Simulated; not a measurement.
# Quasiparticle gap of WO3 (P4/nmm), part 2 of 2

Wanted: the gap of WO3 (P4/nmm) with a many-body correction, and the time that it takes.

LDA, then G0W0 on it, plane waves, PAW. Known limits of the many-body steps: finite bands, screening cutoff and k mesh; no spin-orbit coupling in G0W0.

So far. Step 2 (Bands along the symmetry lines): Over mesh and path the gap is 0.531 eV, from k = (0.000, 0.000, 0.500) to k = Γ. The least direct gap found is 0.539 eV, at k = Γ.

The database entry behind the starting cell lists a temperature of 1200 K, so it need not match the best structure at ambient conditions.

In doubt: masses and optical values from hybrid runs of this build are listed as unsure (in some of the runs), which bears on the screening that GW takes from such a start.

**3. The quasiparticle correction**

G0W0 replaces the xc potential by a self-energy built once from the orbitals of the start. Levels are corrected in the window of bands that the input names, at points of the mesh.

This step: G0W0 on LDA, plane waves, PAW.

Input file input.yaml:

```yaml
crystal:
  lattice:
    - [5.3031, 0.0, 0.0]
    - [0.0, 5.3031, 0.0]
    - [0.0, 0.0, 3.9348]
  atoms:
    - { symbol: W, position: [0.5, 0.0, 0.9353061385] }
    - { symbol: W, position: [0.0, 0.5, 0.0646938615] }
    - { symbol: O, position: [0.25, 0.75, 0.0] }
    - { symbol: O, position: [0.75, 0.75, 0.0] }
    - { symbol: O, position: [0.75, 0.25, 0.0] }
    - { symbol: O, position: [0.25, 0.25, 0.0] }
    - { symbol: O, position: [0.5, 0.0, 0.4904064853] }
    - { symbol: O, position: [0.0, 0.5, 0.5095935147] }
kpoints:
  mp_grid: { grid: [4, 4, 6] }
hamiltonian:
  xc: lda
  pseudopotentials: { kind: paw, source: dft }
scf:
  occupations: { method: fixed }
gw:
  n_empty_bands: 1861
  ecut_chi: 380
  qp_bands: [v2, c2]
  qp_kpoints: band_edges
  screening: { model: contour_deformation }
```

The run is started by

```bash
dft run input.yaml --threads 4 --pin off --max-ram 138240MiB --backend cuda --events-out ev --progress --plain --runs-dir out --devices 1 --max-vram 26GiB
```

Numbers of over 12 decimals in the logs are rounded to 6 here.

Output:

```text
GPUs: using 1 of 1 available (devices: 1).
[...]
GPU FFT provider: cuFFT
GPU libraries: cuBLAS 13.8.2, cuFFT 12.4.0, cuSOLVER 12.3.4
Crystal: 8 atoms, lattice volume = 110.658 Å³
Basis set: ecut = 930 eV, 7099 PW (Γ)
Bands: 56, of which v1, the nominal top of the filled ones, is band 46 counted from 1 (45 counted from 0)
Symmetry: 16 space group operations
[...]
k-points: 24 of 96
[...]
GPU buffer pool allocated for 162000 grid points (all kernels)
[...]
SCF iter   1: F=—  HF=-38586.012969 eV  |F-HF|=—  |Δ(HF+E_count)|=         —  Δρ=9.85e-2  dr2=8.63e0  ethr=3.10e-3  ⟨swp⟩=5.0  Hψ=5086  notcnv=0  defer=175
[...]
SCF iter  11: F=-38583.713990 eV  HF=-38583.713990 eV  |F-HF|=1.24e-9  |Δ(HF+E_count)|=   6.46e-8  Δρ=1.15e-6  dr2=1.11e-9  ethr=1.09e-10  ⟨swp⟩=11.6  Hψ=4919  notcnv=0
SCF 1 converged in 11 iterations: F = -38583.713990 eV  dr2 = 1.11e-9
[...]
NSCF: frozen V_eff on 24 k-points, pencils in batches of 32, up to order 224
the band table was solved once the SCF had ended and its energy, with any forces and stress, was formed, with the checks that follow a solve (5346 applications of the Hamiltonian). They found nothing against the state; the energy, forces and stress were not computed again (output.eigenvalues in the input reference)
NSCF: frozen V_eff on 24 k-points
G₀W₀ screening: q 1/24
[... further progress lines ...]
SCF converged after 11 iterations
Free energy (F): -38583.713990 eV
[...]
Internal energy: -38583.713990 eV  (E = F + TS)
E sigma→0 (E₀):  -38583.713990 eV
Fermi energy:    7.247987 eV
[...]
--- Band table (eV; the first three rows and the last of 24) ---
  k-point 0: bands = [... 42 lower, 5.9984, 6.0864, 6.0864, 7.2399, 7.7721, 8.6927, 8.6927, 12.1735, ... 6 higher]
  k-point 1: bands = [... 42 lower, 5.9374, 6.0876, 6.0876, 7.2419, 7.7762, 9.3640, 9.3640, 12.2863, ... 6 higher]
  k-point 2: bands = [... 42 lower, 6.0794, 6.6459, 6.6459, 7.2460, 7.7837, 10.5392, 10.5392, 12.6269, ... 6 higher]
  k-point 23: bands = [... 42 lower, 5.3692, 5.3692, 6.9270, 6.9270, 11.1204, 11.1204, 11.3253, 11.3253, ... 6 higher]
--- G₀W₀: contour deformation, 9 samples at zero and on the imaginary axis and 2 off it, 96 q-points, 1861 empty bands' worth ---
  eigenvalues of the whole cell's RPA ε∞ on this k-mesh (on a slab, of 1 + 4πα/V) = 4.6962, 9.3026, 9.3026; static W/v taken at q = 0 is 0.125351
  bands read: the sum over 1907 bands ends inside a degenerate multiplet in 13 slots, whose members it reads at an even weight; the widest, k=0: bands 1907 to 1908 (counted from 1) at 1/2 each
  gw.qp_kpoints: band_edges: 13 of 24 stored k-points solved, in 1 pass; an edge of the gap read off the rows below is read off those points alone
    valence top: of the k-points left out ik 14 came nearest to being solved in a further pass, in band 46 (counted from 1, as in the quasiparticle table): it holds the edge there only if its correction is more favourable than any solved in that band by at least 0.540 eV; those differ by 0.086 eV
    conduction bottom: of the k-points left out ik 16 came nearest to being solved in a further pass, in band 47 (counted from 1, as in the quasiparticle table): it holds the edge there only if its correction is more favourable than any solved in that band by at least 1.552 eV; those differ by 0.154 eV
    ik  band        ε_KS         Σx   Σc(E_QP)       V_xc       Z   E_QP_lin       E_QP  E_QP is
     0    45      6.0864   -25.9755     4.0084   -21.3695  0.6840     5.4733     5.4888  root
     0    46      7.2399   -26.3586     4.1228   -21.6387  0.6876     6.6314     6.6428  root
     0    47      7.7721   -15.4681    -4.5043   -20.4775  0.7690     8.2829     8.2772  root
     0    48      8.6927   -15.5819    -4.3741   -20.5522  0.7590     9.2970     9.2889  root
     1    45      6.0876   -25.8904     3.9936   -21.3060  0.6834     5.4817     5.4968  root
     1    46      7.2419   -26.3658     4.1253   -21.6433  0.6876     6.6333     6.6447  root
     1    47      7.7762   -15.4618    -4.5089   -20.4760  0.7690     8.2873     8.2816  root
     1    48      9.3640   -16.2044    -4.4253   -21.2101  0.7474     9.9523     9.9443  root
     2    45      6.6459   -25.9238     4.1101   -21.1553  0.6886     5.9725     5.9875  root
     2    46      7.2460   -26.3790     4.1293   -21.6524  0.6876     6.6372     6.6486  root
     2    47      7.7837   -15.4450    -4.5169   -20.4678  0.7689     8.2953     8.2896  root
     2    48     10.5392   -16.9210    -4.8396   -22.3577  0.7255    11.1477    11.1363  root
     3    45      6.9525   -26.2410     4.0529   -21.5291  0.6915     6.2795     6.2935  root
     3    46      7.2480   -26.3852     4.1309   -21.6569  0.6876     6.6391     6.6506  root
     3    47      7.7871   -15.4342    -4.5205   -20.4608  0.7689     8.2989     8.2931  root
     3    48     11.0962   -17.2371    -5.1036   -22.9466  0.7125    11.7152    11.7021  root
     4    45      6.0716   -25.4684     4.1632   -20.7370  0.6730     5.4891     5.5034  root
     4    46      6.9634   -26.0951     4.1527   -21.3481  0.6850     6.3570     6.3691  root
     4    47      8.9877   -16.4818    -4.2866   -21.2239  0.7447     9.4483     9.4433  root
     4    48      9.2282   -16.0252    -4.4038   -21.0049  0.7517     9.8126     9.8040  root
     5    45      6.1401   -25.4917     4.1699   -20.7297  0.6765     5.5334     5.5480  root
     5    46      6.9673   -26.1088     4.1587   -21.3552  0.6849     6.3604     6.3724  root
     5    47      8.9814   -16.4296    -4.2992   -21.1867  0.7452     9.4445     9.4394  root
     5    48      9.7235   -16.1282    -4.5944   -21.3072  0.7439    10.3172    10.3081  root
     6    45      6.6057   -25.8971     4.1177   -21.1268  0.6877     5.9382     5.9530  root
     6    46      6.9740   -26.1326     4.1665   -21.3699  0.6849     6.3657     6.3778  root
     6    47      8.9838   -16.4139    -4.3077   -21.1797  0.7451     9.4471     9.4420  root
     6    48     10.7195   -16.5782    -5.0072   -22.1873  0.7248    11.3328    11.3213  root
     7    45      6.8790   -26.1857     4.0715   -21.4564  0.6908     6.2071     6.2212  root
     7    46      6.9702   -26.1278     4.1754   -21.3570  0.6847     6.3627     6.3749  root
     7    47      8.9856   -16.4050    -4.3105   -21.1737  0.7451     9.4489     9.4438  root
     7    48     11.2353   -16.9252    -5.2514   -22.7841  0.7127    11.8560    11.8429  root
    12    45      5.8639   -26.1001     4.1715   -21.2791  0.6885     5.1981     5.2144  root
    12    46      6.5406   -25.5200     4.1068   -20.8356  0.6813     5.9507     5.9630  root
    12    47      8.7744   -15.7654    -4.3337   -20.6885  0.7566     9.3715     9.3638  root
    12    48      9.8166   -16.9989    -4.4952   -21.9547  0.7271    10.2834    10.2772  root
    15    45      6.5797   -25.6784     4.2127   -20.8775  0.6801     5.9789     5.9915  root
    15    46      6.9352   -26.2343     4.0689   -21.5022  0.6914     6.2577     6.2720  root
    15    47      9.8066   -16.8945    -4.5084   -21.8645  0.7278    10.2744    10.2682  root
    15    48     11.1078   -17.2285    -5.1185   -22.9538  0.7121    11.7275    11.7146  root
    19    45      6.8316   -26.1442     4.0937   -21.3877  0.6905     6.1543     6.1688  root
    19    46      6.8316   -26.1442     4.0937   -21.3877  0.6905     6.1543     6.1688  root
    19    47     11.0165   -16.8538    -5.2783   -22.6259  0.7046    11.5207    11.5103  root
    19    48     11.0165   -16.8538    -5.2783   -22.6259  0.7046    11.5207    11.5103  root
    20    45      5.8355   -26.2103     4.1503   -21.4083  0.6894     5.1674     5.1838  root
    20    46      5.8355   -26.2103     4.1503   -21.4083  0.6894     5.1674     5.1838  root
    20    47      8.8386   -15.7545    -4.3927   -20.7465  0.7558     9.4462     9.4379  root
    20    48      8.8386   -15.7545    -4.3927   -20.7465  0.7558     9.4462     9.4379  root
    23    45      6.9270   -26.2244     4.0739   -21.4865  0.6913     6.2487     6.2630  root
    23    46      6.9270   -26.2244     4.0739   -21.4865  0.6913     6.2487     6.2630  root
    23    47     11.1204   -17.1800    -5.1345   -22.9238  0.7124    11.7428    11.7295  root
    23    48     11.1204   -17.1800    -5.1345   -22.9238  0.7124    11.7428    11.7295  root
```

Run time: 11 min. Hardware: 1 × NVIDIA H100 80GB HBM3 (shared by 3 runs) with 4 threads of AMD EPYC 7R13 (Zen 3), shared host; peak memory 23 GiB.

This step gave:

| Quantity | Value |
| --- | --- |
| bands summed | 1907 |
| RPA ε∞ on this mesh (eigenvalues) | 4.696, 9.303, 9.303 |
| plane waves in the screening matrix | 1881 |
| q-points in the mesh | 96 |
| G0W0 gap over the corrected points | 1.627 eV |
| k of the valence top | 0, 0, -0.5 |
| k of the conduction bottom | 0, 0, 0 |
| starting gap on the mesh | 0.5241 eV |
| Z at the valence top | 0.6876 |
| Z at the conduction bottom | 0.7690 |
| least direct G0W0 gap over the corrected points | 1.634 eV |

Over 13 of 24 irreducible mesh points the G0W0 gap is 1.627 eV, from k = (0.000, 0.000, -0.500) to k = Γ. The LDA gap of this run on the mesh is 0.524 eV. The two states that bound the G0W0 gap lie that far apart at the start, so the correction of the gap is 1.627 − 0.524 = +1.103 eV. The start of this run differs from the step before in files (soft_1 PAW and hard PAW) and plane-wave cutoff (420 eV and 930 eV).

Labels follow the order of the start: v1 is the top filled band, c1 the lowest empty one; levels that stay degenerate share a row, the window can cut a multiplet, doubted levels are not marked in this list, bands outside the window were not corrected, and the list may be a part of the corrected levels. Levels before and after the correction, in eV, zero at the valence-band top of each column:

```tsv
	conduction bottom	valence top
Kohn-Sham	0.52	0.00
G0W0	1.63	0.00
```

```tsv
	level	occupation	energy (eV)
Kohn-Sham	Γ v2	2	-1.162
Kohn-Sham	Γ v1	2	-0.008
Kohn-Sham	Γ c1	0	0.524
Kohn-Sham	Γ c2	0	1.445
Kohn-Sham	(0 0 -0.5) v2	2	-0.295
Kohn-Sham	(0 0 -0.5) v1	2	0.000
Kohn-Sham	(0 0 -0.5) c1	0	0.539
Kohn-Sham	(0 0 -0.5) c2	0	3.848
G0W0	Γ v2	2	-1.162
G0W0	Γ v1	2	-0.008
G0W0	Γ c1	0	1.627
G0W0	Γ c2	0	2.638
G0W0	(0 0 -0.5) v2	2	-0.357
G0W0	(0 0 -0.5) v1	2	0.000
G0W0	(0 0 -0.5) c1	0	1.643
G0W0	(0 0 -0.5) c2	0	5.051
```

The parts of the quasiparticle energy for the two states that bound the G0W0 gap, in eV on the run's own scale (QP = start + Σx + Σc − Vxc, with Σc at the quasiparticle energy):

```tsv
edge	k	band	start	Σx	Σc	Vxc	Z	QP
valence top	(0.000, 0.000, -0.500)	46	7.248	−26.385	4.131	−21.657	0.688	6.651
conduction bottom	Γ	47	7.772	−15.468	−4.504	−20.477	0.769	8.277
```

**4. Spin-orbit coupling in LDA**

This run has two-component orbitals with spin-orbit coupling.

This step: DFT, LDA with spin-orbit coupling, plane waves, PAW; PAW set soft_1.

Changes to input.yaml since step 3:

```diff
@@ -16,12 +16,25 @@
   mp_grid: { grid: [4, 4, 6] }
+  band_path:
+    path:
+      - [0.0, 0.0, 0.0]
+      - [0.0, 0.5, 0.0]
+      - [0.5, 0.5, 0.0]
+      - [0.0, 0.0, 0.5]
+      - [0.0, 0.5, 0.5]
+      - [0.5, 0.5, 0.5]
+    npoints: 1
 hamiltonian:
   xc: lda
-  pseudopotentials: { kind: paw, source: dft }
+  pseudopotentials: { kind: paw_fr, paw: { folder: soft_1 }, xc_functional: pbe }
 scf:
-  occupations: { method: fixed }
-gw:
-  n_empty_bands: 1861
-  ecut_chi: 380
-  qp_bands: [v2, c2]
-  qp_kpoints: band_edges
-  screening: { model: contour_deformation }
+  occupations: { method: fermi_dirac, width: 0.02 }
+  n_extra_bands: 12
+magnetization:
+  noncollinear: true
+  spin_orbit: true
+output:
+  eigenvalues: true
+  write_density: true
+  write_potential: true
+  elf: true
+  volumetric_format: npy
```

Output:

```text
[...]
GPUs: using 1 of 1 available (devices: 1).
[...]
non-collinear run that drives no moment, with spin-orbit: no starting moment large enough to seed its density (crystal.atoms[].spin), no starting occupations that ask for one, no magnetisation constraint and no magnetic field, so the semilocal B_xc is pinned to zero
[...]
GPU FFT provider: cuFFT
GPU libraries: cuBLAS 13.8.2, cuFFT 12.4.0, cuSOLVER 12.3.4
Crystal: 8 atoms, lattice volume = 110.658 Å³
Basis set: ecut = 420 eV, 2141 PW (Γ)
Bands: 76, of which v1, the nominal top of the filled ones, is band 64 counted from 1 (63 counted from 0)
Symmetry: 16 space group operations + 16 with time reversal
[...]
k-points: 24 of 96
Projection manifold: j_resolved (fully-relativistic pseudo-atomic orbitals)
[...]
GPU buffer pool allocated for 34992 grid points (all kernels)
[...]
SCF iter   1: F=—  HF=-23645.884082 eV  |F-HF|=—  |Δ(HF+E_count)|=         —  Δρ=1.17e-1  dr2=1.48e1  dr2_m=0.00e0 (ungated)  ethr=3.10e-3  |M|=0.00e0 ∫|m|=0.00e0 μB  |m|>n=0.0e0 m-floor=0.0e0 τ_xc=0.0e0  β_m=0.30  ⟨swp⟩=6.2  Hψ=4262  notcnv=0
[...]
spin=Noncollinear: Resta preconditioning applied to the charge; magnetization (m_x, m_y, m_z) channels mix plain (no charge-response kernel on spin).
SCF iter   2: F=—  HF=-23642.926095 eV  |F-HF|=—  |Δ(HF+E_count)|=    2.96e0  Δρ=4.56e-2  dr2=1.89e0  dr2_m=0.00e0 (ungated)  ethr=3.10e-3  |M|=0.00e0 ∫|m|=0.00e0 μB  |m|>n=0.0e0 m-floor=0.0e0 τ_xc=0.0e0  β_m=0.37  ⟨swp⟩=2.0  Hψ=1700  notcnv=0  defer=148
[...]
SCF iter  10: F=-23642.440466 eV  HF=-23642.440466 eV  |F-HF|=2.84e-9  |Δ(HF+E_count)|=   1.34e-7  Δρ=1.28e-6  dr2=1.65e-9  dr2_m=0.00e0 (ungated)  ethr=1.56e-10  |M|=0.00e0 ∫|m|=0.00e0 μB  |m|>n=0.0e0 m-floor=0.0e0 τ_xc=0.0e0  ⟨swp⟩=8.9  Hψ=2845  notcnv=0
SCF 1 converged in 10 iterations: F = -23642.440466 eV  dr2 = 1.65e-9
[...]
concurrent solve slots: 3 of 4 are kept, ahead of what memory takes: no pass of the eigensolver takes more rounds on 3
[...]
SCF converged after 10 iterations
Magnetization: |M| = 0.0000 μB,  M = (+0.0000, +0.0000, +0.0000) μB
Absolute magnetization: 0.0000 μB (∫|m|)
  site 0: m = (+0.0000, +0.0000, +0.0000) μB, |m| = 0.0000 μB  (R = 0.72 Å)
  site 1: m = (+0.0000, +0.0000, +0.0000) μB, |m| = 0.0000 μB  (R = 0.72 Å)
  site 2: m = (+0.0000, +0.0000, +0.0000) μB, |m| = 0.0000 μB  (R = 0.78 Å)
  site 3: m = (+0.0000, +0.0000, +0.0000) μB, |m| = 0.0000 μB  (R = 0.78 Å)
  site 4: m = (+0.0000, +0.0000, +0.0000) μB, |m| = 0.0000 μB  (R = 0.78 Å)
  site 5: m = (+0.0000, +0.0000, +0.0000) μB, |m| = 0.0000 μB  (R = 0.78 Å)
  site 6: m = (+0.0000, +0.0000, +0.0000) μB, |m| = 0.0000 μB  (R = 0.72 Å)
  site 7: m = (+0.0000, +0.0000, +0.0000) μB, |m| = 0.0000 μB  (R = 0.72 Å)
Free energy (F): -23642.440466 eV
[...]
Internal energy: -23642.440465 eV  (E = F + TS)
E sigma→0 (E₀):  -23642.440466 eV
Entropy (-TS):   -0.000000 eV (-0.000 meV/atom)
Fermi energy:    5.969685 eV
[...]
--- Band table (eV; the first three rows and the last of 24) ---
  k-point 0: bands = [... 60 lower, 4.5988, 4.5988, 5.7089, 5.7089, 6.2030, 6.2030, 7.0048, 7.0048, ... 8 higher]
  k-point 1: bands = [... 60 lower, 4.5976, 4.5976, 5.7112, 5.7112, 6.2280, 6.2280, 7.6859, 7.6859, ... 8 higher]
  k-point 2: bands = [... 60 lower, 5.1279, 5.1279, 5.7147, 5.7147, 6.2474, 6.2474, 8.8603, 8.8603, ... 8 higher]
  k-point 23: bands = [... 60 lower, 5.3974, 5.3974, 5.3974, 5.3974, 9.4927, 9.4927, 9.4927, 9.4927, ... 8 higher]
```

Elapsed: 5.6 s, on 1 × NVIDIA H100 80GB HBM3 (shared by 3 runs) with 4 threads; peak memory 1 GiB; 7.4 s of CPU time.

This step gave:

```
gap                  : 0.4861 eV
valence top at       : Z
conduction bottom at : Γ
least direct gap     : 0.4941 eV
```

Over mesh and listed points the gap is 0.486 eV, from k = (0.000, 0.000, 0.500) to k = Γ. The least direct gap found is 0.494 eV, at k = Γ. LDA+SOC against LDA: 0.486 − 0.531 = −0.045 eV, with the same mesh, set of files (read in its fully relativistic form for the spin-orbit run) and cutoff, and both edges at the same k points. The spin-orbit run sees mesh and listed points alone, so its gap is an upper bound: the coupling can move an edge off these points, and the change over the zone, its sign included where it is small, is not known.

**5. Side by side**

Each gap is the least one over the points named; times are wall times on shared hosts, not benchmarks. A G0W0 time includes the run's own self-consistent start. Runs with listed points see these and the mesh alone, so an edge that moves elsewhere is missed. Rows marked * are further runs, not shown as steps, whose inputs differ from the G0W0 step on the same start in the columns given; solver thresholds can differ too. Symmetry makes (0.000, 0.000, 0.500) and (0.000, 0.000, -0.500) one point.

```tsv
level	mesh	files, cutoff	bands summed, screening	points	gap (eV)	valence top	conduction bottom	least direct gap (eV)	time
LDA	4×4×6	soft_1 PAW, 420 eV	-	mesh and path	0.531	(0.000, 0.000, 0.500)	Γ	0.539	12 s
LDA+SOC	4×4×6	soft_1 PAW, 420 eV	-	mesh and listed points	0.486	(0.000, 0.000, 0.500)	Γ	0.494	5.6 s
G0W0@LDA*	4×4×6	hard PAW, 930 eV	335, 110 eV	13 of 24 irreducible mesh points	1.480	(0.000, 0.000, -0.500)	Γ	1.488	58 s
G0W0@LDA*	4×4×6	hard PAW, 930 eV	704, 190 eV	13 of 24 irreducible mesh points	1.537	(0.000, 0.000, -0.500)	Γ	1.545	2.4 min
G0W0@LDA*	4×4×6	hard PAW, 930 eV	1160, 270 eV	13 of 24 irreducible mesh points	1.589	(0.000, 0.000, -0.500)	Γ	1.597	5.6 min
G0W0@LDA	4×4×6	hard PAW, 930 eV	1907, 380 eV	13 of 24 irreducible mesh points	1.627	(0.000, 0.000, -0.500)	Γ	1.634	11 min
G0W0@LDA*	6×6×8	hard PAW, 930 eV	335, 110 eV	30 of 50 irreducible mesh points	1.503	(0.000, 0.000, -0.500)	Γ	1.511	4.8 min
```

**6. Summary of results**

* LDA gap over mesh and path: 0.531 eV, from k = (0.000, 0.000, 0.500) to k = Γ
* G0W0@LDA gap over 13 of 24 irreducible mesh points: 1.627 eV, from k = (0.000, 0.000, -0.500) to k = Γ
* LDA+SOC gap over mesh and listed points: 0.486 eV
* estimated limit in bands and cutoff, on this mesh: 1.686 eV
* GW settings: 4×4×6 mesh, 1861 empty bands, screening to 380 eV, hard PAW files
* known limits: finite bands, screening cutoff and k mesh; no spin-orbit coupling in G0W0

In words: Over 13 of 24 irreducible mesh points the G0W0 gap is 1.627 eV, from k = (0.000, 0.000, -0.500) to k = Γ. The LDA gap of this run on the mesh is 0.524 eV. The two states that bound the G0W0 gap lie that far apart at the start, so the correction of the gap is 1.627 − 0.524 = +1.103 eV. The valence state moves by 6.651 − 7.248 = −0.597 eV and the conduction state by 8.277 − 7.772 = +0.505 eV, on the run's own scale; with 335 bands the edge states move by −0.026 and +0.929 eV, so the split between the edges depends on the bands and cutoff. Both edges that LDA shows over mesh and path lie at k points where levels were corrected. Levels at other points were not corrected, so a lower G0W0 gap elsewhere in the zone is not ruled out. From 335 bands and 110 eV to 1907 bands and 380 eV the gap moves by 1.627 − 1.480 = +0.147 eV (rung by rung 1.480, 1.537, 1.589, 1.627 eV); bands and screening cutoff rise together, so their parts are not told apart. A line in one over the bands through the two highest rungs gives 1.627 + (1.627 − 1.589) × 1160 / (1907 − 1160) = 1.686 eV, and through the pair below 1.589 + (1.589 − 1.537) × 704 / (1160 − 704) = 1.669 eV. The two agree within 0.03 eV and the same two states bound the gap in each rung, so 1.686 eV is taken as an estimate of the limit on this mesh. With the 6×6×8 mesh in place of the 4×4×6 mesh and all else as in the G0W0@LDA row with 335 bands, the gap differs by 1.503 − 1.480 = +0.023 eV, and that of the start by 0.533 − 0.524 = +0.009 eV. G0W0 on other starts in this series, not shown as steps and not all at these settings: 1.833 eV on HSE06 (4×4×6, hard PAW, 704 bands, 190 eV) and 2.049 eV on PBE0 (4×4×6, hard PAW, 704 bands, 190 eV). LDA+SOC against LDA: 0.486 − 0.531 = −0.045 eV, with the same mesh, set of files (read in its fully relativistic form for the spin-orbit run) and cutoff, and both edges at the same k points. The spin-orbit run sees mesh and listed points alone, so its gap is an upper bound: the coupling can move an edge off these points, and the change over the zone, its sign included where it is small, is not known. What spin-orbit coupling does to the G0W0 levels was not computed, so no sum with the G0W0 gap is formed. The G0W0 runs are scalar-relativistic. G0W0 is shown with one set of atomic data (hard PAW), so the error from the files is not known here.

[Paths, hosts, dates, memory and timing lines, banners, echoed tables and standing remarks are left out of the program output.]

[Logs are printed without paths, hosts, clocks, repeated set-up lines and the standing remarks that a program may print on its own settings, such as how far it seeks lower states.]

[Runs of the session that timed out or met a known fault of the program may be left out.]

[Cells called generated may have been cut or substituted from an entry of the Crystallography Open Database or the Materials Project.]

[Hosts, paths, dates, database ids (printed as entryN), source tags and the programs' standing remarks are cut or masked in the printed files.]

[Where an RPA ε∞ is given, it is that of the G0W0 mesh and is not shown converged in it. Names of k-points follow the symmetry that the program found, which can be lower than the space group named. Band edges on a path are those of the sampled points; other points can move an edge, and change direct to indirect where valleys lie close.]

[Hybrid gaps are those of their k-mesh and are not shown converged in it.]
